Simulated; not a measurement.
## hypothetical SrLaCr4: parallel and opposed starts

A self-consistent run ends on one state, which hangs on the start. Several orders of hypothetical SrLaCr4 are therefore started and their energies compared.

Main program and level: unnamed code; LDA; plane-wave spin-polarised DFT, collinear, default PAW files, relaxation of atoms and cell.

### 1. The starting structure

The structure is cubic, space group F-43m (No. 216). Conventional cell: a = 7.705 Å, b = 7.705 Å, c = 7.705 Å, α = 90.00°, β = 90.00°, γ = 90.00°. La has 12 Cr at 3.20 Å and 4 Sr at 3.34 Å nearest. Sr has 12 Cr at 3.19 Å and 4 La at 3.34 Å nearest. Nearest to Cr lie 6 Cr at 2.69 to 2.76 Å and 3 Sr at 3.19 Å and 3 La at 3.20 Å. invented: YMgNi4 (F-43m) with Sr for Mg, La for Y, Cr for Ni. Farther neighbours are not listed.

### 2. Coarse relaxation

Cell and atoms are relaxed together, until forces and stress fall under their thresholds.

input.yaml reads:

```yaml
crystal:
  lattice:
    - [0.0, 3.852651, 3.852651]
    - [3.852651, 0.0, 3.852651]
    - [3.852651, 3.852651, 0.0]
  atoms:
    - { symbol: La, position: [0.0, 0.0, 0.0] }
    - { symbol: Sr, position: [0.25, 0.25, 0.25] }
    - { symbol: Cr, position: [0.62345043, 0.62345043, 0.62345043], spin: 2.5 }
    - { symbol: Cr, position: [0.62345043, 0.62345043, 0.1296487], spin: 2.5 }
    - { symbol: Cr, position: [0.1296487, 0.62345043, 0.62345043], spin: 2.5 }
    - { symbol: Cr, position: [0.62345043, 0.1296487, 0.62345043], spin: 2.5 }
magnetization:
  spin_polarized: true
kpoints:
  mp_grid: { grid: [6, 6, 6] }
hamiltonian:
  xc: lda
scf:
  occupations: { method: fermi_dirac, width: 0.15 }
  lower_state_search: "off"
relax:
  adjacent_minimum: "off"
  f_tol: 0.05
  max_steps: 40
  cell: { stress_tol: 0.5 }
```

On the command line:

```
> dft run input.yaml --threads 4 --pin off --max-ram 8192MiB --backend cpu --events-out ev --progress --plain --runs-dir out
```

Numbers of over 12 decimals in the logs are rounded to 6 here.

The program printed:

```text
band count auto-derived: 55 (N_el = 77.0; filled up to band 39; 53 by the electrons, moments and atoms)
Engine: dft, aarch64-unknown-linux-gnu
Pseudopotentials: kind: paw
Pseudopotential: La, paw, valence charge 11, recommended cutoff 420 eV (normal), La.paw
Pseudopotential: Sr, paw, valence charge 10, recommended cutoff 420 eV (normal), Sr.paw
Pseudopotential: Cr, paw, valence charge 14, recommended cutoff 420 eV (normal), Cr.paw
Functional definition: SPW92
  exchange = slater_x
  correlation = pw_c
Crystal: 6 atoms, lattice volume = 114.369 Å³
Basis set: ecut = 420 eV, 2229 PW (Γ)
Bands: 55, of which v1, the nominal top of the filled ones, is band 39 counted from 1 (38 counted from 0)
Symmetry: 24 space group operations
Space group: F-43m (ITA 216), of the structure as read, at distance tolerance 4.9e-5 Å
Magnetic group: BNS 216.74 (UNI 1576), of the structure as read, at distance tolerance 4.9e-5 Å
k-points: 16 of 216 (time reversal used)
Non-local potential: La, projectors of the file, l = 0: 3, l = 1: 2, l = 2: 2, l = 3: 3
Non-local potential: Sr, projectors of the file, l = 0: 3, l = 1: 2, l = 2: 2
Non-local potential: Cr, projectors of the file, l = 0: 3, l = 1: 2, l = 2: 3, l = 3: 1
PAW form: soft (Blöchl's): semilocal exchange-correlation on the pseudo side does not see the compensation charge
PAW frozen core: La, regenerated for the run's functional, and the local potential with it (the file was generated under x = pbe(κ = 0.804, μ = 0.219515), c = pbe(β = 0.066725))
PAW frozen core: Sr, regenerated for the run's functional, and the local potential with it (the file was generated under x = pbe(κ = 0.804, μ = 0.219515), c = pbe(β = 0.066725))
PAW frozen core: Cr, regenerated for the run's functional, and the local potential with it (the file was generated under x = pbe(κ = 0.804, μ = 0.219515), c = pbe(β = 0.066725))
PAW one-centre angular grid: La, 590 points (default); XC on 64 Gauss nodes
PAW one-centre angular grid: Sr, 110 points (default); XC on 64 Gauss nodes
PAW one-centre angular grid: Cr, 590 points (default); XC on 64 Gauss nodes
Initial density: superposition of atomic densities (chi_scale 0.1, normalization cell, long waves kept (reshape's long-wave potential 0.00 eV rms))
Starting moments: Σ|m| = 10 μB on 4 of 6 sites
Initial wavefunctions: pseudopotential atomic-orbital guess
Functional: x = slater, c = lda
SCF iter   1: F=—  HF=-22822.464544 eV  |F-HF|=—  |Δ(HF+E_count)|=         —  Δρ=2.55e-1 (↑2.55e-1 ↓6.04e-2)  dr2=1.51e2  dr2_m=1.20e1  M=4.570 μB ∫|m|=5.072 μB  β_m=0.30  ethr=3.10e-3  ⟨swp⟩=6.1  Hψ=7273  notcnv=0
preconditioner: auto → Kerker (q_TF=auto, 2.554 Å⁻¹)  [metal: Δε(μ)=0.041 eV  Ē_g=8.338 eV  σ=0.150 eV  W_gap=0.07  n_scr=26 (ndim 8)  ℏωp=22.2 eV  f_vac=0.000  D(μ)=7.55/eV (n_scr^D=64)]
spin=Collinear: Kerker preconditioning applied to the charge; magnetization (m = ρ↑ − ρ↓) channel mixes plain (no charge-response kernel on spin).
SCF iter   2: F=—  HF=-22807.214093 eV  |F-HF|=—  |Δ(HF+E_count)|=    1.53e1  Δρ=4.67e-2 (↑1.83e-2 ↓4.67e-2)  dr2=2.36e0  dr2_m=6.35e-1  M=7.547 μB ∫|m|=7.597 μB  β_m=0.30  ethr=3.10e-3  ⟨swp⟩=4.9  Hψ=5084  notcnv=0  defer=1
SCF iter   3: F=—  HF=-22806.794844 eV  |F-HF|=—  |Δ(HF+E_count)|=   4.19e-1  Δρ=4.11e-2 (↑4.11e-2 ↓3.20e-2)  dr2=1.15e0  dr2_m=1.19e0  M=6.391 μB ∫|m|=6.513 μB  β_m=0.30  ethr=3.06e-3  ⟨swp⟩=4.0  Hψ=3228  notcnv=0
SCF iter   4: F=—  HF=-22806.797390 eV  |F-HF|=—  |Δ(HF+E_count)|=   2.55e-3  Δρ=3.29e-2 (↑8.99e-3 ↓3.29e-2)  dr2=1.82e0  dr2_m=2.84e-1  M=6.909 μB ∫|m|=6.964 μB  β_m=1.00  ethr=1.50e-3  ⟨swp⟩=4.8  Hψ=5419  notcnv=0
SCF iter   5: F=—  HF=-22806.735049 eV  |F-HF|=—  |Δ(HF+E_count)|=   6.23e-2  Δρ=1.36e-2 (↑1.09e-2 ↓1.36e-2)  dr2=3.73e-2  dr2_m=1.55e-1  M=5.992 μB ∫|m|=6.089 μB  β_m=0.30  ethr=1.50e-3  ⟨swp⟩=2.8  Hψ=2731  notcnv=0
[...]
SCF 1 converged in 27 iterations: F = -22807.161537 eV  dr2 = 2.15e-10
[...]
relax step   1: F+E_penalty+E_count = -22807.16153719 eV  Δ(F+E_penalty+E_count) = +0.000e0 eV  max|allowed force component| = 6.256e-3 eV/Å  Δτ_max = 0.0000 Å  P = -12.365 GPa  Ω = 114.369 Å³  (27 SCF iters, dr2 threshold 1.00e-7 eV, accepted)
[...]
relax step   2: F+E_penalty+E_count = -22807.87018602 eV  Δ(F+E_penalty+E_count) = -7.086e-1 eV  max|allowed force component| = 4.709e-2 eV/Å  Δτ_max = 0.0108 Å  P = -0.106 GPa  Ω = 98.443 Å³  energy of the carried Pulay correction = +7.128e-3 eV  (10 SCF iters, dr2 threshold 6.00e-7 eV, accepted)
[...]
relax step   3: F+E_penalty+E_count = -22807.86682225 eV  Δ(F+E_penalty+E_count) = +3.364e-3 eV  max|allowed force component| = 4.697e-2 eV/Å  Δτ_max = 0.0000 Å  P = -0.162 GPa  Ω = 98.443 Å³  stress off target by 1.62e-1 GPa  SCF on the basis re-selected at this cell (its energy is not comparable with the rows above)  (6 SCF iters)
basis re-selected at this cell: Δ(F+E_penalty+E_count) = +3.364e-3 eV, ΔP = -0.056 GPa vs the last step (what re-selecting the basis moved, of the pressure what is left beyond the Pulay correction that the steps carried, after the strain that the cell walked since its last selection, with what the two solves' SCF thresholds leave and, on support functions, any second-order correction that the steps lacked; it is no measure of the basis error at this ecutwfc). The dense FFT grid was sized anew with the basis: this SCF ran on 36×36×36 points, the steps before it on 40×40×40, so part of this shift can come from that change (see relax.cell in the input reference). [rest of the remark cut]
SCF converged after 6 iterations
Magnetization: 0.0000 μB (38.5000 up, 38.5000 down)
Absolute magnetization: 0.0000 μB (∫|ρ↑−ρ↓|, with the PAW one-centre terms)
Spin contamination: 0.0000 ħ² per cell (⟨S²⟩ above its minimum at these occupations)
Per-site moments (μB) at R_I (Å): [(-8.546862483534431e-8, 1.254145), (-7.34006273382922e-8, 1.252794), (5.909714182919468e-6, 1.062619), (5.909714183119667e-6, 1.062619), (5.909714182867016e-6, 1.062619), (5.9097141828203585e-6, 1.062619)]
Free energy (F): -22807.866822 eV
Harris-Foulkes:  -22807.866822 eV  (|F-HF|=2.95e-10)
Internal energy: -22807.232733 eV  (E = F + TS)
E sigma→0 (E₀):  -22807.549778 eV
Entropy (-TS):   -0.634089 eV (-105.681 meV/atom)
Fermi energy:    15.786273 eV
--- Per-component energies (eV) ---
  E_band       = -724.404607
  E_kinetic    = 1828.611264
  E_local      = -6975.246135  (includes V_loc(G=0)·N_el)
  E_nonlocal   = 647.148499
  E_hartree    = 2940.132369
  E_xc         = -868.586691
  E_vxc        = -1025.919600  (∫ρ·V_xc dr)
  E_paw        = -12409.779246  (= ΣΔE_a)
  E_vpaw       = -1079.266165  (= ΣTr[D̂ρ^β])
  E_aug_tail   = 0.001420  (compensation charges beyond the density's cutoff)
  E_ewald      = -7971.591564
  E_core_change = 2.077351  (= ΣΔE_core)
  E_smearing   = -0.634089  (= −TS)
  E_closure    = -0.000000  (closes the sum)
  Σ components = -22807.866822   (vs F -22807.866822, Δ=0.00e0)
--- Forces (eV/Å), atoms counted from 1 ---
  atom   1  La    -0.00000000     0.00000000    -0.00000000
  atom   2  Sr     0.00000000     0.00000000     0.00000000
  atom   3  Cr     0.04696539     0.04696539     0.04696539
  atom   4  Cr    -0.04696539    -0.04696539     0.04696539
  atom   5  Cr     0.04696539    -0.04696539    -0.04696539
  atom   6  Cr    -0.04696539     0.04696539    -0.04696539
  max |Σ_I F_I| component: 3.47e-17 eV/Å
--- Stress (GPa, compression-positive) ---
       -0.161779       0.000000       0.000000
        0.000000      -0.161779      -0.000000
        0.000000       0.000000      -0.161779
  P = ⅓ Tr σ = -0.1618 GPa (-1.618 kbar)
--- Relaxed structure (2 steps of the walk, 2 accepted, 1 SCFs on fresh bases) ---
  F+E_penalty+E_count = -22807.86682225 eV   max|allowed force component| = 4.697e-2 eV/Å   (the final SCF, on the basis selected at the relaxed cell)
  cell:  # Å, volume = 98.4429 Å³
    - [0, 3.664811, 3.664811]
    - [3.664811, 0, 3.664811]
    - [3.664811, 3.664811, 0]
  atoms:
    - { symbol: La, position: [-1.1489778523429925e-17, -1.160234539465553e-17, -1.1677389975472602e-17] }
    - { symbol: Sr, position: [0.25, 0.25, 0.25] }
    - { symbol: Cr, position: [0.624259, 0.624259, 0.624259] }
    - { symbol: Cr, position: [0.624259, 0.624259, 0.127224] }
    - { symbol: Cr, position: [0.127224, 0.624259, 0.624259] }
    - { symbol: Cr, position: [0.624259, 0.127224, 0.624259] }
```

Elapsed: 25 s, on 4 threads of Arm Neoverse V1, shared host; peak memory 0.54 GiB; 94 s of CPU time.

Relaxation path:

```csv
step,energy less that of the first step (eV),largest force component (eV/Å),pressure (GPa),volume (Å³)
1,0.0000,0.0063,-12.36,114.37
2,-0.7086,0.0471,-0.11,98.44
3*,-0.7053,0.0470,-0.16,98.44
```

Relaxation steps marked * repeat the geometry before them on a plane-wave basis chosen anew for their cell, so energy and pressure can jump there.

The run keeps the 24 symmetry operations that it works with, so distortions that break them were not tested.

```csv
"conventional cell, symmetrised",before,after,change
a (Å),7.705,7.330,-4.9 %
b (Å),7.705,7.330,-4.9 %
c (Å),7.705,7.330,-4.9 %
volume (Å³/atom),19.06,16.41,-13.9 %
```

The atoms that moved most (Å, as changes of fractional coordinates times the final cell):

```csv
atom,dx,dy,dz,length
Cr3,0.006,0.006,0.006,0.010
Cr5,0.006,-0.006,-0.006,0.010
Cr6,-0.006,0.006,-0.006,0.010
Cr4,-0.006,-0.006,0.006,0.010
```

The relaxation ends with a largest force component of 0.047 eV/Å and a pressure of -0.16 GPa.

### 3. Relaxation

This relaxation starts from the cell in which the run before ended, with a plane-wave basis chosen for that cell.

input.yaml reads:

```yaml
crystal:
  lattice:
    - [0.0, 3.66481057, 3.66481057]
    - [3.66481057, 0.0, 3.66481057]
    - [3.66481057, 3.66481057, 0.0]
  atoms:
    - { symbol: La, position: [0.0, 0.0, 0.0] }
    - { symbol: Sr, position: [0.25, 0.25, 0.25] }
    - { symbol: Cr, position: [0.62425881, 0.62425881, 0.62425881], spin: 2.5 }
    - { symbol: Cr, position: [0.62425881, 0.62425881, 0.12722358], spin: 2.5 }
    - { symbol: Cr, position: [0.12722358, 0.62425881, 0.62425881], spin: 2.5 }
    - { symbol: Cr, position: [0.62425881, 0.12722358, 0.62425881], spin: 2.5 }
magnetization:
  spin_polarized: true
kpoints:
  mp_grid: { grid: [10, 10, 10] }
hamiltonian:
  xc: lda
scf:
  occupations: { method: fermi_dirac, width: 0.15 }
  lower_state_search: "off"
relax:
  adjacent_minimum: "off"
  f_tol: 0.01
  max_steps: 60
  cell: {}
```

The program printed:

```text
[...]
Crystal: 6 atoms, lattice volume = 98.443 Å³
Basis set: ecut = 420 eV, 1917 PW (Γ)
Bands: 54, of which v1, the nominal top of the filled ones, is band 39 counted from 1 (38 counted from 0)
Symmetry: 24 space group operations
[...]
k-points: 47 of 1000 (time reversal used)
[...]
Starting moments: Σ|m| = 10 μB on 4 of 6 sites
[...]
SCF iter   1: F=—  HF=-22821.353810 eV  |F-HF|=—  |Δ(HF+E_count)|=         —  Δρ=2.68e-1 (↑2.68e-1 ↓5.55e-2)  dr2=1.23e2  dr2_m=1.30e1  M=3.971 μB ∫|m|=4.473 μB  β_m=0.30  ethr=3.10e-3  ⟨swp⟩=6.0  Hψ=21132  notcnv=0
[...]
SCF iter  19: F=-22807.868889 eV  HF=-22807.868889 eV  |F-HF|=2.76e-10  |Δ(HF+E_count)|=  1.67e-10  Δρ=3.32e-7 (↑2.59e-7 ↓3.32e-7)  dr2=3.23e-10  dr2_m=9.04e-12  M=0.000 μB ∫|m|=0.000 μB  ethr=2.05e-12  ⟨swp⟩=1.0  Hψ=14266  notcnv=0
[...]
SCF 1 converged in 19 iterations: F = -22807.868889 eV  dr2 = 3.23e-10
[...]
relax step   1: F+E_penalty+E_count = -22807.86888870 eV  Δ(F+E_penalty+E_count) = +0.000e0 eV  max|allowed force component| = 4.658e-2 eV/Å  Δτ_max = 0.0000 Å  P = -0.196 GPa  Ω = 98.443 Å³  (19 SCF iters, dr2 threshold 1.00e-7 eV, accepted)
[...]
relax step   2: F+E_penalty+E_count = -22807.86991891 eV  Δ(F+E_penalty+E_count) = -1.030e-3 eV  max|allowed force component| = 4.177e-2 eV/Å  Δτ_max = 0.0027 Å  P = +0.066 GPa  Ω = 98.208 Å³  energy of the carried Pulay correction = +1.138e-4 eV  (9 SCF iters, dr2 threshold 1.36e-7 eV, accepted)
[...]
relax step   4: F+E_penalty+E_count = -22807.87298368 eV  Δ(F+E_penalty+E_count) = -7.867e-4 eV  max|allowed force component| = 1.047e-3 eV/Å  Δτ_max = 0.0095 Å  P = +0.033 GPa  Ω = 98.297 Å³  energy of the carried Pulay correction = +7.066e-5 eV  (9 SCF iters, dr2 threshold 2.09e-7 eV, accepted)
[...]
relax step   5: F+E_penalty+E_count = -22807.87291196 eV  Δ(F+E_penalty+E_count) = +7.173e-5 eV  max|allowed force component| = 1.057e-3 eV/Å  Δτ_max = 0.0000 Å  P = +0.031 GPa  Ω = 98.297 Å³  stress off target by 3.12e-2 GPa  SCF on the basis re-selected at this cell (its energy is not comparable with the rows above)  (6 SCF iters)
[...]
SCF converged after 6 iterations
Magnetization: -0.0000 μB (38.5000 up, 38.5000 down)
Absolute magnetization: 0.0000 μB (∫|ρ↑−ρ↓|, with the PAW one-centre terms)
[...]
Per-site moments (μB) at R_I (Å): [(5.013352492732014e-8, 1.251843), (3.97330095209851e-8, 1.253872), (-3.4348872544547322e-6, 1.058914), (-3.434887254250397e-6, 1.058914), (-3.4348872540608852e-6, 1.058914), (-3.43488725388798e-6, 1.058914)]
Free energy (F): -22807.872912 eV
[...]
Internal energy: -22807.240282 eV  (E = F + TS)
E sigma→0 (E₀):  -22807.556597 eV
Entropy (-TS):   -0.632630 eV (-105.438 meV/atom)
Fermi energy:    15.813580 eV
[...]
--- Forces (eV/Å), atoms counted from 1 ---
  atom   1  La    -0.00000000     0.00000000    -0.00000000
  atom   2  Sr     0.00000000     0.00000000     0.00000000
  atom   3  Cr     0.00105665     0.00105665     0.00105665
  atom   4  Cr    -0.00105665    -0.00105665     0.00105665
  atom   5  Cr     0.00105665    -0.00105665    -0.00105665
  atom   6  Cr    -0.00105665     0.00105665    -0.00105665
  max |Σ_I F_I| component: 4.16e-17 eV/Å
--- Stress (GPa, compression-positive) ---
        0.031186       0.000000       0.000000
        0.000000       0.031186      -0.000000
        0.000000       0.000000       0.031186
  P = ⅓ Tr σ = 0.0312 GPa (0.312 kbar)
--- Relaxed structure (4 steps of the walk, 4 accepted, 1 SCFs on fresh bases) ---
[...]
cell:  # Å, volume = 98.2971 Å³
    - [0, 3.663000, 3.663000]
    - [3.663000, 0, 3.663000]
    - [3.663000, 3.663000, 0]
  atoms:
[...]
- { symbol: Sr, position: [0.25, 0.25, 0.25] }
    - { symbol: Cr, position: [0.626113, 0.626113, 0.626113] }
    - { symbol: Cr, position: [0.626113, 0.626113, 0.121660] }
    - { symbol: Cr, position: [0.121660, 0.626113, 0.626113] }
    - { symbol: Cr, position: [0.626113, 0.121660, 0.626113] }
```

The job ended after 94 s (4 threads; peak memory 0.68 GiB).

Relaxation path:

```csv
step,energy less that of the first step (eV),largest force component (eV/Å),pressure (GPa),volume (Å³)
1,0.0000,0.0466,-0.20,98.44
2,-0.0010,0.0418,0.07,98.21
3,-0.0033,0.0189,0.29,98.03
4,-0.0041,0.0010,0.03,98.30
5*,-0.0040,0.0011,0.03,98.30
```

Relaxation steps marked * repeat the geometry before them on a plane-wave basis chosen anew for their cell, so energy and pressure can jump there.

The run keeps the 24 symmetry operations that it works with, so distortions that break them were not tested.

```csv
"conventional cell, symmetrised",before,after,change
a (Å),7.330,7.326,-0.0 %
b (Å),7.330,7.326,-0.0 %
c (Å),7.330,7.326,-0.0 %
volume (Å³/atom),16.41,16.38,-0.1 %
```

The atoms that moved most (Å, as changes of fractional coordinates times the final cell):

```csv
atom,dx,dy,dz,length
Cr4,-0.014,-0.014,0.014,0.024
Cr5,0.014,-0.014,-0.014,0.024
Cr6,-0.014,0.014,-0.014,0.024
Cr3,0.014,0.014,0.014,0.024
```

The relaxed structure:

```cif
data_structure
_symmetry_space_group_name_H-M 'P 1'
_symmetry_Int_Tables_number 1
_cell_length_a 5.1803
_cell_length_b 5.1803
_cell_length_c 5.1803
_cell_angle_alpha 60.000
_cell_angle_beta 60.000
_cell_angle_gamma 60.000
_cell_volume 98.30
loop_
_atom_site_label
_atom_site_type_symbol
_atom_site_fract_x
_atom_site_fract_y
_atom_site_fract_z
_atom_site_occupancy
La1 La 0.00000 0.00000 0.00000 1
Sr2 Sr 0.25000 0.25000 0.25000 1
Cr3 Cr 0.62611 0.62611 0.62611 1
Cr4 Cr 0.62611 0.62611 0.12166 1
Cr5 Cr 0.12166 0.62611 0.62611 1
Cr6 Cr 0.62611 0.12166 0.62611 1
```

The relaxation ends with a largest force component of 0.0011 eV/Å and a pressure of 0.03 GPa.

### 4. Start 1: ferro ++++

The first start has every moment pointing the same way.

input.yaml reads:

```yaml
crystal:
  lattice:
    - [0.0, 3.66300009, 3.66300009]
    - [3.66300009, 0.0, 3.66300009]
    - [3.66300009, 3.66300009, 0.0]
  atoms:
    - { symbol: La, position: [0.0, 0.0, 0.0] }
    - { symbol: Sr, position: [0.25, 0.25, 0.25] }
    - { symbol: Cr, position: [0.62611327, 0.62611327, 0.62611327], spin: 2.5 }
    - { symbol: Cr, position: [0.62611327, 0.62611327, 0.1216602], spin: 2.5 }
    - { symbol: Cr, position: [0.1216602, 0.62611327, 0.62611327], spin: 2.5 }
    - { symbol: Cr, position: [0.62611327, 0.1216602, 0.62611327], spin: 2.5 }
magnetization:
  spin_polarized: true
kpoints:
  mp_grid: { grid: [10, 10, 10] }
hamiltonian:
  xc: lda
scf:
  occupations: { method: fermi_dirac, width: 0.15 }
checkpoint:
  write: ground.run
  compress: false
  write_wavefunctions: false
  write_every: 100000
```

The program printed:

```text
[...]
Crystal: 6 atoms, lattice volume = 98.297 Å³
Basis set: ecut = 420 eV, 1917 PW (Γ)
Bands: 54, of which v1, the nominal top of the filled ones, is band 39 counted from 1 (38 counted from 0)
Symmetry: 24 space group operations
[...]
k-points: 47 of 1000 (time reversal used)
[...]
Starting moments: Σ|m| = 10 μB on 4 of 6 sites
[...]
SCF iter   1: F=—  HF=-22819.418010 eV  |F-HF|=—  |Δ(HF+E_count)|=         —  Δρ=2.30e-1 (↑2.30e-1 ↓4.70e-2)  dr2=6.73e1  dr2_m=1.17e1  M=1.900 μB ∫|m|=2.073 μB  β_m=0.30  ethr=3.10e-3  ⟨swp⟩=6.0  Hψ=21061  notcnv=0
[...]
SCF iter  12: F=-22807.872912 eV  HF=-22807.872912 eV  |F-HF|=1.01e-9  |Δ(HF+E_count)|=   1.12e-9  Δρ=5.00e-7 (↑5.00e-7 ↓4.30e-7)  dr2=1.14e-9  dr2_m=2.92e-12  M=-0.000 μB ∫|m|=0.000 μB  ethr=1.03e-11  ⟨swp⟩=1.7  Hψ=13748  notcnv=0
SCF 1 converged in 12 iterations: F = -22807.872912 eV  dr2 = 1.14e-9
[...]
Starting moments: Σ|m| = 20.87 μB on 5 of 6 sites
SCF iter   1: F=—  HF=-22811.767774 eV  |F-HF|=—  |Δ(HF+E_count)|=         —  Δρ=3.69e-1 (↑3.69e-1 ↓1.19e-1)  dr2=1.07e2  dr2_m=5.07e1  M=8.539 μB ∫|m|=8.963 μB  β_m=0.30  ethr=3.10e-3  ⟨swp⟩=5.7  Hψ=21620  notcnv=0
[...]
SCF iter  25: F=-22807.872912 eV  HF=-22807.872912 eV  |F-HF|=3.27e-11  |Δ(HF+E_count)|=  1.46e-11  Δρ=9.93e-8 (↑8.10e-8 ↓9.93e-8)  dr2=3.20e-11  dr2_m=4.09e-13  M=-0.000 μB ∫|m|=0.000 μB  ethr=1.00e-12  ⟨swp⟩=1.8  Hψ=15017  notcnv=0
SCF 2 converged in 25 iterations: F = -22807.872912 eV  dr2 = 3.20e-11
[...]
SCF converged after 12 iterations
Magnetization: -0.0000 μB (38.5000 up, 38.5000 down)
Absolute magnetization: 0.0000 μB (∫|ρ↑−ρ↓|, with the PAW one-centre terms)
[...]
Per-site moments (μB) at R_I (Å): [(-5.716373944568798e-7, 1.251843), (-2.7165312154831446e-7, 1.253872), (2.162618376778144e-8, 1.058914), (2.1626183735089046e-8, 1.058914), (2.162618374948162e-8, 1.058914), (2.1626183362389322e-8, 1.058914)]
Free energy (F): -22807.872912 eV
[...]
Internal energy: -22807.240282 eV  (E = F + TS)
E sigma→0 (E₀):  -22807.556597 eV
Entropy (-TS):   -0.632630 eV (-105.438 meV/atom)
Fermi energy:    15.813586 eV
[...]
```

It took 60 s on 4 threads; peak memory 0.68 GiB.

The site moment vanishes on all atoms.

The run ends non-magnetic by the rule used here (no moment over 0.15 μB; the largest is 0.000).

(Part 1 of 2 ends here.)

[Logs and program files are shortened in this print: banners, set-up blocks, solver, clock and traceback lines can be left out without a mark of their own.]

[Logs are printed without paths, hosts, clocks, repeated set-up lines and the standing remarks that a program may print on its own settings, such as how far it seeks lower states.]

[Hosts, paths, dates, database ids (printed as entryN), source tags and the programs' standing remarks are cut or masked in the printed files.]

[Where a cell is said to come from a database of computed structures, the database is the Materials Project.]
